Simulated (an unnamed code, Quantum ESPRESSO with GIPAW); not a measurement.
## Solid-state NMR of BaHCl by GIPAW

The task is to compute the NMR parameters of BaHCl site by site.

Method: DFT, PBE, plane-wave PAW (pslibrary 1.0.0 recipes), scalar-relativistic, GIPAW; a patched development version of the program, in Quantum ESPRESSO with GIPAW 8.0dev (patched build).

Report form: the programs' logs are mostly left out.

### Step 1. The starting structure

Symmetry: P4/nmm, No. 129, tetragonal system. The conventional cell has a = 4.408 Å, b = 4.408 Å, c = 7.202 Å, α = 90.00°, β = 90.00°, γ = 90.00°. Ba has 4 H at 2.69 Å and 6 Cl at 3.13 to 4.07 Å nearest. Cl has 6 Ba at 3.13 to 4.07 Å and 4 H at 3.35 Å nearest. Nearest to H lie 4 Ba at 2.69 Å. Farther neighbours and most contacts between anions are not listed.

The cell is an entry of the Crystallography Open Database; it need not be the form that is stable at ambient conditions.

A relaxation of the hydrogen atoms beforehand (unnamed code) moved none by more than 0.003 Å.

### Step 2. Self-consistent run

First the ground state. The response equations take the occupied wavefunctions as exact, so conv_thr is set much tighter than for an energy. No empty states are asked for: the response is solved without them. The D3 switch adds an energy alone and leaves the states untouched. The mesh has a spacing of 0.36 Å⁻¹ at most. The PAW files were made with ld1.x from the pslibrary 1.0.0 recipes, with GIPAW reconstruction switched on.

Input file scf.in:

```
&control
  calculation = 'scf'
  prefix = 'x'
  outdir = './tmp/'
  pseudo_dir = './'
/
&system
  ibrav = 0
  nat = 6
  ntyp = 3
  ecutwfc = 55
  ecutrho = 330
  nbnd = 18
  vdw_corr = 'grimme-d3'
  dftd3_version = 4
/
&electrons
  conv_thr = 1.0d-10
  mixing_beta = 0.7
  electron_maxstep = 100
/
ATOMIC_SPECIES
  Ba 137.327 Ba.pbe-spn-kjpaw_psl.1.0.0-gipaw.UPF
  Cl 35.450 Cl.pbe-n-kjpaw_psl.1.0.0-gipaw.UPF
  H 1.008 H.pbe-kjpaw_psl.1.0.0-gipaw.UPF
CELL_PARAMETERS angstrom
  4.40800000 0.00000000 0.00000000
  0.00000000 4.40800000 0.00000000
  0.00000000 0.00000000 7.20200000
ATOMIC_POSITIONS crystal
  Ba 0.50000000 0.00000000 0.78500000
  Ba 0.00000000 0.50000000 0.21500000
  Cl 0.50000000 0.00000000 0.35000000
  Cl 0.00000000 0.50000000 0.65000000
  H 0.50000000 0.50000000 0.00000000
  H 0.00000000 0.00000000 0.00000000
K_POINTS automatic
  4 4 3 0 0 0
```

Command:

```bash
$ mpirun -np 2 pw.x -nk 2 -in scf.in > scf.out
```

It converged in 12 cycles to an estimated accuracy of 1e-11 Ry, on 12 irreducible k-points.

### Step 3. Magnetic response

The job finds the current that a weak uniform field induces (applied as a long wave, q_gipaw) and the field that this current makes at each nucleus. On atoms with p or d valence electrons much of the paramagnetic part arises close to the nucleus, where the PAW partial waves rebuild the true states. pawproj makes the reconstruction use the PAW data sets' own projectors.

Input file nmr.in:

```
&inputgipaw
  job = 'nmr'
  prefix = 'x'
  tmp_dir = './tmp/'
  restart_mode = 'from_scratch'
  verbosity = 'low'
  q_gipaw = 0.01
  spline_ps = .true.
  conv_threshold = 1.0d-14
  use_nmr_macroscopic_shape = .true.
  pawproj(1) = .true.
  pawproj(2) = .true.
  pawproj(3) = .true.
/
```

Command:

```bash
$ mpirun -np 2 gipaw.x -nk 2 -in nmr.in > nmr.out
```

The f-sum rule is met to 0.0069 of 42.6 (0.02 %). Converged shieldings require that this miss be small, but a small miss does not prove them. This build smooths some augmentation functions of the files as it reads them, which, it says, moves results; by how much was not measured here.

From the symmetric part of each tensor, with principal values σ11 ≤ σ22 ≤ σ33: σ_iso is their mean, the span is σ33 − σ11 and the skew 3(σ_iso − σ22)/span. (gipaw.x prints an anisotropy in another convention.)

```
site  atom no.  atoms in cell  σ_iso (ppm)  span (ppm)   skew
  Ba         1              2         4782          18   1.00
  Cl         3              2        774.0        96.9  -1.00
   H         5              2        17.18        4.16   1.00
```

The printed totals hold a macroscopic shape term of 8.5 ppm, which is taken off the shieldings here and below (some reference lines add a sphere's term back, as they say). It is the term of a spherical sample, from the valence susceptibility, a rough estimate, since the susceptibility converges slowly and lacks part of the PAW terms. Differences within the crystal don't depend on it, but shieldings of different compounds can't be compared to better than a few ppm without it.

An axis of order three or more runs through Ba, Cl and H, so two principal values coincide and the skew is ±1. In this run the largest span is that of Cl (site symmetry 4mm), with principal values 709.5, 806.3 and 806.3 ppm.

How the isotropic values are made up (ppm). The core part is that of the free atom's core; bare is the current of the smooth valence states; the last two are what the PAW spheres add to the diamagnetic and the paramagnetic current:

```
site    core  bare  reconstruction, dia  reconstruction, para
  Ba  6129.8  91.6                -38.7               -1400.3
  Cl  1050.8  67.7                 -8.2                -336.3
   H     0.0  16.2                  1.0                   0.0
```

### Step 4. Quadrupolar couplings

35Cl and 137Ba have a quadrupole moment, which couples to the field gradient and broadens the lines. The gradient is a property of the ground-state density and needs no response; it is taken from a second code that counts the whole PAW charge. C_Q = eQV_zz/h, with Q = -0.08112 barn for 35Cl, 0.236 barn for 137Ba.

This step: DFT, PBE, plane-wave PAW, default files (PAW set soft_2), scalar-relativistic, field gradients (unnamed code), on the same atoms.

Input file input.yaml:

```yaml
crystal:
  lattice:
    - [4.408, 0.0, 0.0]
    - [0.0, 4.408, 0.0]
    - [0.0, 0.0, 7.202]
  atoms:
    - { symbol: Ba, position: [0.5, 0.0, 0.785] }
    - { symbol: Ba, position: [0.0, 0.5, 0.215] }
    - { symbol: Cl, position: [0.5, 0.0, 0.35] }
    - { symbol: Cl, position: [0.0, 0.5, 0.65] }
    - { symbol: H, position: [0.5, 0.5, 0.0] }
    - { symbol: H, position: [0.0, 0.0, 0.0] }
kpoints:
  mp_grid: { grid: [4, 4, 3] }
scf:
  occupations: { method: fixed }
hamiltonian:
  xc: pbe
output:
  forces: false
  stress: false
  efg:
    quadrupole_moments_barn: { Ba: 0.236, Cl: -0.08112, H: 0.00285783 }
  write_density: true
  write_potential: true
  elf: true
  volumetric_format: npy
```

Command:

```bash
$ dft run input.yaml --threads 2 --pin off --max-ram 4096MiB --backend cpu --events-out ev --progress --plain --runs-dir out
```

Wall time 5.8 s (2 threads); peak memory 0.44 GiB.

gipaw.x (job efg) gives them too; on PAW files it lacks the augmentation charge of neighbouring atoms. V_zz in 10²¹ V/m²:

| site | unnamed code | gipaw.x | η_Q, first | η_Q, second |
| --- | --- | --- | --- | --- |
| Ba | -1.731 | -1.729 | 0.00 | 0.00 |
| Cl | -1.259 | -1.260 | 0.00 | 0.00 |
| H | 0.012 | -0.020 | 0.00 | 0.00 |

Gradients over 0.05 agree within 1 %.

Among nuclei of half-integer spin the second-order effect is largest for 137Ba on Ba (spin 3/2, C_Q -9.88 MHz): at 9.4 T it moves the centre of gravity of the MAS line by -1217 ppm from δ_iso, and by a quarter of that at twice the field, by δ_Q = −(3/40)(C_Q/ν0)²(1 + η²/3)[I(I+1) − 3/4]/[I²(2I−1)²] × 10⁶ ppm with ν0 = 44.8 MHz. A line so broad is out of reach of MAS and is recorded static.

### Step 5. From shieldings to shifts

Covalently bonded atoms count as neighbours within 1.18 times the sum of their radii. Otherwise a cation's neighbours lie within 1.2 times its shortest bond (1.3 for large cations, each anion's radius taken off where they differ), and an anion's are the cations that count it.

```
site  atom no.  atoms in cell  surroundings     bonds (Å)  σ_iso (ppm)  C_Q (MHz)   η_Q
  Ba         1              2       BaCl5H4  2.69 to 3.27         4782      -9.88  0.00
  Cl         3              2  bound to Ba5  3.13 to 3.27        774.0       2.47  0.00
   H         5              2  bound to Ba4         2.694        17.18      0.001  0.00
```

Simulated spectrum: 35Cl fast MAS, 23.5 T (98.1 MHz), central transition to second order, lines broadened by 3 ppm; the axis counts ppm from the isotropic position of Cl, as −Δσ; rigid lattice, with dipolar and J couplings and satellite transitions left out.

| offset (ppm) | intensity |
| --- | --- |
| 7.7 | 0.00 |
| 5.8 | 0.00 |
| 3.9 | 0.01 |
| 2.1 | 0.01 |
| 0.3 | 0.02 |
| -1.6 | 0.03 |
| -3.4 | 0.14 |
| -5.2 | 0.67 |
| -6.6 | 1.00 |
| -7.1 | 0.98 |
| -8.9 | 0.72 |
| -10.7 | 0.60 |
| -12.5 | 0.53 |
| -14.4 | 0.51 |
| -16.3 | 0.50 |
| -18.0 | 0.51 |
| -19.9 | 0.54 |
| -21.8 | 0.65 |
| -23.5 | 0.80 |
| -23.7 | 0.80 |
| -25.4 | 0.51 |
| -27.3 | 0.16 |
| -29.0 | 0.10 |
| -30.9 | 0.09 |
| -32.8 | 0.08 |
| -34.7 | 0.08 |
| -36.4 | 0.07 |
| -38.3 | 0.06 |
| -40.2 | 0.02 |
| -41.9 | 0.00 |
| -43.8 | 0.00 |
| -45.7 | 0.00 |
| -47.4 | 0.00 |
| -49.3 | 0.00 |
| -51.2 | 0.00 |
| -52.9 | 0.00 |

Most prominent maxima (ppm: height): -6.6: 1.00, -23.7: 0.80.

Simulated spectrum: 137Ba static powder, 9.4 T (44.8 MHz), central transition to second order, lines broadened by 127 ppm; the axis counts ppm from the isotropic position of Ba, as −Δσ; rigid lattice, with dipolar and J couplings and satellite transitions left out.

offset (ppm), intensity and a bar:
```
     3050       0.00 
     2806       0.00 
     2562       0.01 
     2317       0.42 #############
     2242       0.71 #####################
     2092       0.41 ############
     1848       0.27 ########
     1603       0.22 #######
     1378       0.19 ######
     1133       0.17 #####
      889       0.16 #####
      664       0.15 #####
      419       0.14 ####
      175       0.14 ####
      -69       0.17 #####
     -295       0.18 #####
     -539       0.18 #####
     -783       0.18 #####
    -1009       0.18 #####
    -1253       0.18 #####
    -1497       0.19 ######
    -1723       0.19 ######
    -1967       0.20 ######
    -2211       0.21 ######
    -2456       0.22 ######
    -2681       0.23 #######
    -2925       0.25 #######
    -3170       0.28 ########
    -3395       0.32 #########
    -3639       0.39 ############
    -3884       0.61 ##################
    -4015       1.00 ##############################
    -4109       0.43 #############
    -4353       0.01 
    -4598       0.00 
    -4823       0.00
```

Most prominent maxima (ppm: height): 2242: 0.71, -4015: 1.00.

### Step 6. Cost against result

Each row names what was changed: another mesh tests the sampling of the zone; another file of one element tests how much hangs on the way the file is built; another cutoff tests the basis.

Changes of σ_iso (ppm) against the run above (PBE, cutoffs 55 and 330 Ry, mesh 4×4×3). A run is marked as doubtful where the f-sum miss passes 0.015 electrons, or that much for each three atoms in larger cells (with Tl, Pb, Hg, Bi or Sn a third of that, or a mesh spacing over 0.26 Å⁻¹), or where the susceptibility is unphysically large.

```
                                      run  f-sum miss      Ba     Cl      H
                      mesh 2×2×2 (marked)        0.15  -154.9  +22.1  +0.60
                     file Cl.pbe-nl-kjpaw       0.012    -0.0   +0.3  +0.03
cutoffs 35 and 230 Ry (coarse on purpose)       0.010    +0.8   -0.3  -0.19
```

The largest move is -154.9 ppm, on Ba, from mesh 2×2×2.

### Step 7. What came out

* 1H shielding without shape term: 17.18 ppm
* 35Cl shielding without shape term: 774.0 ppm
* 35Cl size of C_Q: 2.47 MHz
* 137Ba shielding without shape term: 4782 ppm
* 137Ba size of C_Q: 9.88 MHz

In words: 1H has one site (bound to Ba4), with isotropic shielding 17.18 ppm (shape term left out). A shift needs a reference, δ = σ_ref − σ, fixed on measured compounds; for 1H of this kind at this level too few were at hand, or they scattered too widely about a line, so none is given. A finer mesh and a higher cutoff were not carried through on these files. The cheaper run with cutoffs 35 and 230 Ry is off by 0.19 ppm on H, and by 0.84 ppm at most. Spin-orbit coupling is missing, which matters for Ba; it can also move field gradients at such atoms, by some per cent and up to a factor of two. The scalar-relativistic files are used with non-relativistic response operators, which weighs most on the heavy atoms' own shieldings. Hydrogen's values are less sure: spans of ¹H carry errors of some ppm on PAW files, the bulk susceptibility matters on its narrow scale, and it is treated as a fixed classical nucleus at 0 K. This build of gipaw.x prints that it is not audited and that its numbers are no references by themselves. It also reports spline_ps as false although the input sets it; why was not traced. Without spin-orbit coupling, gradients at and beside the heavy atoms are unsure.

[Logs are printed without paths, hosts, clocks, repeated set-up lines and the standing remarks that a program may print on its own settings, such as how far it seeks lower states.]

[Hosts, paths, dates, database ids (printed as entryN), source tags and the programs' standing remarks are cut or masked in the printed files.]

[Where no reference line passes its bar on scatter, no shift is given, so a measured shift of this compound may stand uncompared.]
